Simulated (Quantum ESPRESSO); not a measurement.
# Density vectors, real-space grid and wave-function memory for a plane-wave calculation of YCo₂Ge₂

Before a plane-wave calculation of YCo₂Ge₂ is sent to a machine, it is useful to know how many Fourier components the density will have, how fine its real-space grid must be, and how much memory the wave functions will take. The compound is a metal, so it needs many k-points, and the wave functions of all of them may have to be stored. All three sizes follow from the cell, the two cutoffs and a few counts.

The cell is the primitive one of the body-centred tetragonal lattice, with three vectors of equal length. Starting structures of one or more of the runs used here came from the Materials Project.

| quantity | symbol | value | unit | origin |
| --- | --- | --- | --- | --- |
| volume of the cell | $V$ | 79.28 | Å³ | from the cell |
| length of cell vector 1 | $∣a_1∣$ | 5.76 | Å | from the cell |
| length of cell vector 2 | $∣a_2∣$ | 5.76 | Å | from the cell |
| length of cell vector 3 | $∣a_3∣$ | 5.76 | Å | from the cell |
| cutoff of the wave functions | $E_c$ | 544.2 | eV | setting of the run |
| cutoff of the density | $E_\rho$ | 3810 | eV | setting of the run |
| potentials | $\text{set}$ | GBRV 1.5 PBEsol | – | setting of the run |
| states at each k-point | $N_b$ | 48 | – | computed [1] |
| irreducible k-points | $N_k$ | 102 | – | computed [1] |
| spin channels | $N_s$ | 2 | – | setting of the run |
| hardware | $\text{host}$ | Intel(R) Xeon(R) Platinum 8259CL CPU @ 2.50GHz (Skylake/Cascade Lake), 4 processes in 4 pools of k-points | – | computed [1] |

[1] Computed: Quantum ESPRESSO 7.5, DFT, PBEsol, plane waves with GBRV 1.5 PBEsol potentials, no spin-orbit coupling.

Constants: $\hbar^2/2m_0$ = 3.81 eV Å².

## A student's solution for the vectors and the grid

*This solution contains a mistake.*

Plane waves up to a cutoff energy fill a sphere in reciprocal space, and the number of vectors in it is $N=VG^3/6\pi^2$. The plane-wave cutoff is $E_c$, so with $G^2=E_c/(\hbar^2/2m_0)$

$$N_G=\frac{79.28\ \text{Å}^3}{6\pi^2}\left(\frac{544.2\ \text{eV}}{3.81\ \text{eV Å}^2}\right)^{3/2}=2285 .$$

The grid must carry the density, whose cutoff is $E_\rho$:

$$G_\rho=\sqrt{\frac{3810\ \text{eV}}{3.81\ \text{eV Å}^2}}=31.623\ \text{Å}^{-1},$$

$$m_1=\frac{G_\rho|a_1|}{2\pi}=\frac{31.623\times5.76}{2\pi}=28.99 .$$

The largest whole index is 28, which needs $2\times28+1=57$ points. The next number with no prime factor above 5 is 60. The other two vectors have the same length, so $m_2=m_3=28.99$ and $n_1=n_2=n_3=60$.

Answer: 2285 vectors on a grid of $60\times60\times60$ points.

## The density reaches further than the wave functions

*Tutor's comments.* The grid is right, but the vectors were counted in the wrong sphere. The two answers do not fit together: 2285 vectors would fill only about one per cent of the grid. A sphere that just fits into the box of an orthogonal cell fills $\pi/6$ of it, about half. A skewed cell wastes more, but this one is not skewed enough to waste nearly everything.

The density contains products $\psi^*\psi$. If the wave function has components up to $G_c$, the product has differences of two such vectors, up to $2G_c$. Energy goes as $G^2$, so the density needs $E_\rho=4E_c$ even with smooth potentials. The GBRV potentials are ultrasoft and add augmentation charges near the nuclei, which vary more sharply and call for a larger ratio. Here it is

$$\frac{E_\rho}{E_c}=\frac{3810}{544.2}=7.00 .$$

## Counting points in the right sphere

The condition $\hbar^2G^2/2m_0\le E_\rho$ defines a sphere of volume $4\pi G_\rho^3/3$. Each reciprocal-lattice vector owns a volume $(2\pi)^3/V$. Dividing one by the other replaces a count of discrete points by a volume, which is the only approximation in this step:

$$N_G=\frac{VG_\rho^3}{6\pi^2}=\frac{79.28\times31.623^3}{6\pi^2}=\frac{2.507\times10^{6}}{6\pi^2}=42340 .$$

The student's index bound follows from $\mathbf G\cdot\mathbf a_i=2\pi m_i$, since the scalar product cannot exceed $G_\rho|a_i|$. Indices from $-m_i$ to $m_i$ need $2m_i+1$ points, and small prime factors keep the Fourier transform fast. The share of the grid that the sphere fills is now

$$f=\frac{42340}{60\times60\times60}=0.196 .$$

This is a sensible value. With $n_i\approx G_\rho|a_i|/\pi$, the share becomes $f\approx\pi V/(6|a_1||a_2||a_3|)$. That is $\pi/6$ for orthogonal vectors and less here, because the primitive vectors are far from orthogonal and $V$ is well below the product of their lengths.

## Memory of the wave functions

The number of vectors goes as $E^{3/2}$, so the smaller sphere holds

$$N_{pw}=\frac{N_G}{(E_\rho/E_c)^{3/2}}=\frac{42340}{7.00^{3/2}}=2290$$

plane waves for each k-point. Within rounding this is the student's 2285: a correct count, given to the wrong quantity.

Each coefficient is a complex double of 16 bytes. For all states, k-points and spins, with $2^{20}$ bytes to the MiB,

$$M_\psi=\frac{16N_{pw}N_bN_kN_s}{2^{20}}=\frac{16\times2290\times48\times102\times2}{2^{20}}=342\ \text{MiB}.$$

$E_\rho$ cancels from this result. Raising it costs work on the grid only, whereas raising $E_c$ enlarges the wave functions as $E_c^{3/2}$ and makes every matrix operation dearer.

## Comparison with the program's run

The reference is a full density-functional calculation with the PBEsol functional in Quantum ESPRESSO, with the same cutoffs.

| quantity | model | reference value | unit | model less reference |
| --- | --- | --- | --- | --- |
| vectors of the density, against the program's count | 42340 | 42255 (a) | – | +85 (+0.2 %) |
| grid along vector 1, against the grid used | 60 | 60 (a) | – | 0 |
| grid along vector 2, against the grid used | 60 | 60 (a) | – | 0 |
| grid along vector 3, against the grid used | 60 | 60 (a) | – | 0 |
| wave functions, beside the peak memory of the run | 342 | 910 (a) | MiB | −568 (−62 %) |

(a) Full calculation, as in [1].

The count of vectors agrees. The estimate is high by 85, and symmetry makes vectors enter or leave the sphere in groups of up to 16, so a handful of groups near the surface accounts for a difference of this size.

The grid agrees exactly, but this is a coarse test: any $m_i$ from 27 to just below 30 leads to 60 points. A change of a few per cent in the cell volume would alter $N_G$ in proportion and leave the grid as it is. Neither agreement shows that the cutoffs are high enough for the energies or forces wanted; that takes a convergence test.

The memory figures describe different things. The peak is 568 MiB above the wave-function estimate, and it also holds grids, augmentation tables, the mixing history and work arrays. How the excess divides among them is not resolved here. The run used four processes, each with its own share of the k-points. If the peak refers to one process, only about a quarter of $M_\psi$ belongs beside it, and the other items weigh still more. Nor is $M_\psi$ a strict lower bound, since wave functions may be kept on disk.

For these cutoffs, then, the density needs about 42,000 vectors and a grid of 60 points along each cell vector, and the wave functions take about 340 MiB. The memory to reserve for the job must be well above that last figure.

## Where the formulas hold

**Size.** The volume estimate holds when the sphere contains many reciprocal-lattice points, and its relative scatter shrinks as the cell grows. For a very small cell or a low cutoff, the vectors must be counted one by one. In a larger cell $N_{pw}$ and $N_b$ both grow as $V$, while the k-points needed fall roughly as $1/V$, so the total memory grows about as $V$. Once a single k-point is left, that saving ends and the growth becomes $V^2$.

**Temperature and doping.** With the cutoffs and the k-point mesh held fixed, temperature enters through the cell and the number of states kept. Doping treated with a supercell follows the size rule, with more k-points where symmetry is lost.

**Coupling.** With spin-orbit coupling, each state has two spin components and the two separate spin channels merge into one set with twice as many states. The memory formula must then be replaced by $16(2N_{pw})(2N_b)N_k$, twice the present value for the same k-points.

Cost of the run (Quantum ESPRESSO's pw.x, SCF, PBEsol, spin-polarised, YCo2Ge2, 5 atoms, k-mesh 10×10×10, cutoff 544.2 eV): 4.5 min of wall time on 4 MPI ranks of Intel Xeon Platinum 8259CL at 2.50GHz (Skylake/Cascade Lake), shared host.
